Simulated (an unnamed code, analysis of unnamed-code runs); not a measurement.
# H_Cl (0) in a 64-atom cell of LiCl (Fm-3m), part 2 of 2

How does the lattice of LiCl (Fm-3m) respond to H_Cl at charge 0, and which states lie at the filling edge? The model is a cell of 64 host atoms with 1 Cl taken out and 1 H put in.

unnamed code; plane-wave PAW DFT, PBE; relaxation and single points of a defect supercell.

So far. Step 3 (Levels and charges at this geometry): Under PBE at the zone centre alone, the highest filled state is spread over 2 of 64 atoms, and the lowest empty one, 5.49 eV above it, is spread over 63 of 64 atoms.

## Step 3: Levels and charges at this geometry (continued)

Valence density in the ac plane at fractional y = 0.500, through the centre, with atoms of Li and Cl and H within 0.45 Å of it. It is the smooth field of the valence electrons, not physical close to the nuclei.

Ten steps, logarithmic in the rise over the least value, from '_' (0.0 e/Å³) to '@' (7.4 e/Å³), each cell a mean:
```
%%++....--**********--::..++%%##::..::==********++::..::**
....__..::==++**++==::..__..::..____..--++****++--..____..
::....__..::------::..__....::....____..::----::....__....
====::..__....::....__..::======--..____........____..--==
****==--....++##++....--==******++--..__..====..__..--++**
==****--..::%%@@%%::..--****==****==::..++@@@@++..::==****
++**++--....++**++....--++**++****==::..==%%%%==__::==****
**++==::..__________..::==++****==--..__..::::____..--==**
----::..______________..::------::..__....::::....__..::--
....______________________......____..::--======::..__....
==..________..::::....__::++==______::==********==::..::++
@@==______..::====--::::##@@%%--__..::++**++++**++--..**@@
##--______..--++++==::..**%%##::____::==********++::..++%%
::________..::----::......::::______..--++****++--::....::
::::..______..::::..........::::..____..::----::........::
++==--..____--==--..__..--======--::..__........__..::--==
****++--....##@@%%::..::==******++--::__::++++::__..--++**
--****--....**@@##::..--++**==++**==::..++@@@@++..::==****
****++--..__..::..__..--++********==::..==####--__::==****
**++==::______________::==++**++==--..____....____..::==++
--::::..__....::....__..::------::..__....::::....__..::--
....____..--======--..____......____..::--====--::..____..
**--__..--++******++--..__--**==....::==********==::....==
@@##::::==****==****==::::##@@%%--..::++**++++**++--..--%%
```
Columns run along a (10.3 Å), rows up along c (10.3 Å). Atoms in or near the plane, at fractional coordinates: Li at (0.00, 0.00), Li at (0.25, 0.29), Cl at (0.00, 0.25), Cl at (0.25, 0.00), Li at (0.99, 0.50), Li at (0.25, 0.76), Cl at (0.00, 0.75), H at (0.27, 0.48), Li at (0.50, 0.00), Li at (0.75, 0.25), Cl at (0.50, 0.25), Cl at (0.75, 0.00), Li at (0.46, 0.50), Li at (0.75, 0.75) and more.

## Step 4: A variation

The first relaxation is repeated from another random start, with a change in its input.

File q0.try0/input.yaml:

```yaml
crystal:
  lattice:
    - [10.29599411, 0.0, 0.0]
    - [0.0, 10.29599411, 0.0]
    - [0.0, 0.0, 10.29599411]
  atoms:
    - { symbol: Li, position: [0.0, 0.0, 0.0] }
    - { symbol: Li, position: [0.0, 0.25, 0.25] }
[... 9 atom lines left out ...]
    - { symbol: Li, position: [0.25, 0.25, 0.5] }
[... 3 atom lines left out ...]
    - { symbol: Cl, position: [0.25, 0.25, 0.75] }
[... 2 atom lines left out ...]
    - { symbol: Li, position: [0.25, 0.5, 0.25] }
[... 5 atom lines left out ...]
    - { symbol: Li, position: [0.0, 0.5, 0.5] }
[... 1 atom line left out ...]
    - { symbol: Li, position: [0.25, 0.5, 0.75] }
    - { symbol: Li, position: [0.25, 0.75, 0.5] }
    - { symbol: Cl, position: [0.0, 0.5, 0.75] }
[... 1 atom line left out ...]
    - { symbol: H, position: [0.25, 0.5, 0.5] }
    - { symbol: Cl, position: [0.25, 0.75, 0.75] }
[... 20 atom lines left out ...]
    - { symbol: Cl, position: [0.5, 0.5, 0.25] }
[... 3 atom lines left out ...]
    - { symbol: Li, position: [0.5, 0.5, 0.5] }
[... 3 atom lines left out ...]
    - { symbol: Cl, position: [0.5, 0.5, 0.75] }
[... 2 atom lines left out ...]
    - { symbol: Cl, position: [0.75, 0.75, 0.75] }
  host:
    repeats: [2, 2, 2]
    atoms:
      - { symbol: Li, position: [0.0, 0.0, 0.0] }
      - { symbol: Li, position: [0.0, 0.5, 0.5] }
      # ... 6 more atoms of the perfect host
basis:
  ecutwfc: 420
  xc_grid: 2
hamiltonian:
  xc: pbe
kpoints:
  mp_grid: { grid: [1, 1, 1] }
scf:
  occupations: { method: fermi_dirac, width: 0.01 }
  max_iter: 60
output:
  forces: true
  charged_corrections:
    epsilon: 2.95
    static_epsilon: 15.37
    defect_position: [0.25, 0.5, 0.5]
relax:
  f_tol: 0.01
  max_steps: 40
  random_displacement: { amplitude: 0.05, seed: 5900 }
magnetization:
  spin_polarized: true
  initial_magnetization: 2
  spin_locking: { lock_magnetization: hard }
```

The run is started by

```bash
$ dft run input.yaml --threads 4 --pin off --max-ram 7536MiB --backend cpu --events-out ev --progress --plain --runs-dir out
```

Run time: 2.2 min. Hardware: 4 threads of Arm Neoverse V2, shared host; peak memory 1.6 GiB; 8.5 min of CPU time.

The change under test: higher spin. Keys that steer the run, such as step limits, occupations and the start, can differ too, as the input shows.

Step by step:

| step | energy less that of the first step (eV) | largest force component (eV/Å) |
| --- | --- | --- |
| 1 | 0.0000 | 0.4372 |
| 2 | -0.4961 | 0.6561 |
| 3 | -0.7257 | 0.6354 |
| 4 | -0.9256 | 0.5989 |
| 5 | -1.1127 | 0.5358 |
| 6 | -1.2832 | 0.4381 |
| 7 | -1.4193 | 0.3210 |
| 8 | -1.5237 | 0.2073 |
| 9 | -1.5993 | 0.1454 |
| 10 | -1.6488 | 0.1051 |
| 11 | -1.6905 | 0.0713 |
| 12 | -1.7163 | 0.0374 |
| 13 | -1.7273 | 0.0225 |
| 14 | -1.7275 | 0.0227 |
| 15 | -1.7287 | 0.0184 |
| 16 | -1.7294 | 0.0081 |
| 17 | -1.7294 | 0.0081 |
| 18 | -1.7296 | 0.0063 |

The atoms that moved most (Å, from the sites as typed, ahead of the random displacement, the mean shift of all atoms taken out):

| atom | dx | dy | dz | length |
| --- | --- | --- | --- | --- |
| H31 | -1.344 | -1.347 | 1.347 | 2.331 |
| Cl16 | 0.132 | -0.041 | 0.041 | 0.144 |
| Cl14 | -0.041 | -0.040 | -0.132 | 0.144 |
| Cl29 | -0.041 | 0.132 | 0.040 | 0.144 |
| Li57 | -0.040 | 0.038 | -0.038 | 0.066 |
| Li19 | 0.038 | 0.038 | 0.040 | 0.066 |
| Li28 | 0.038 | -0.039 | -0.038 | 0.066 |
| Li2 | 0.019 | 0.019 | -0.058 | 0.064 |

With the change (higher spin) the relaxation ends 3.975 eV above the first.

From the caveats of place-levels on the PBE run of this state at the zone centre alone, each cut to its opening words:

- charge 0: its only k-point is the zone centre, where a defect's energies can be off by tenths of an eV or more
- charge 0: its displacements don't fall off away from the defect: farther atoms stand 0.01 Å off the host's places

The relaxation ends 27 meV an atom lower than the displaced start, with a largest force component of 0.0063 eV/Å.

## Step 5: Outcome

- charge: 0
- total moment: none, the run has no spin polarisation
- energy gained in the first finished relaxation of this state as set up: 0.36 eV, from the randomly displaced start
- largest displacement from the ideal sites: 0.38 Å
- neighbours of H31: Li 2.00, Li 2.00, Li 2.00, Li 2.94, Li 2.94, Li 2.94 Å
- move of H31 off its site: 0.38 Å
- highest filled state at the first k-point: spread over 2 of 64 atoms
- lowest empty state at the first k-point: 5.49 eV above it, spread over 63 of 64 atoms

In words: At charge 0 the cell relaxes by 0.36 eV from its start (a figure that depends in part on that start) in its first finished relaxation; after the last one (PBE) atoms stand up to 0.38 Å from the ideal sites; at the first k-point the highest filled state is spread over 2 of 64 atoms and the lowest empty one lies 5.49 eV above it. place-levels (PBE) holds charge 0 at 0 μB, and puts (0/−1) at 5.92 eV above the valence top, with a gap of 6.26 eV. The energy fell by 0.363 eV from the randomly displaced start; against the sites as typed, Li28 ends farthest off, by 0.38 Å, once the mean shift is taken out. With the change (higher spin) the relaxation ends 3.975 eV above the first. Keep in mind: sampling at the zone centre alone can move energies of charged and open-shell states by tenths of an eV or more in cells of this size; PBE makes the gap too small and tends to spread out bound carriers.

[Logs are printed without paths, hosts, clocks, repeated set-up lines and the standing remarks that a program may print on its own settings, such as how far it seeks lower states.]

[Hosts, paths, dates, database ids (printed as entryN), source tags and the programs' standing remarks are cut or masked in the printed files.]

[A defect's name tells the site on which it was built; relaxed atoms can leave that site.]

[For some hosts the program warned that the k-mesh of the response run may be too coarse for force constants and the static dielectric constant; such warnings are not shown here.]
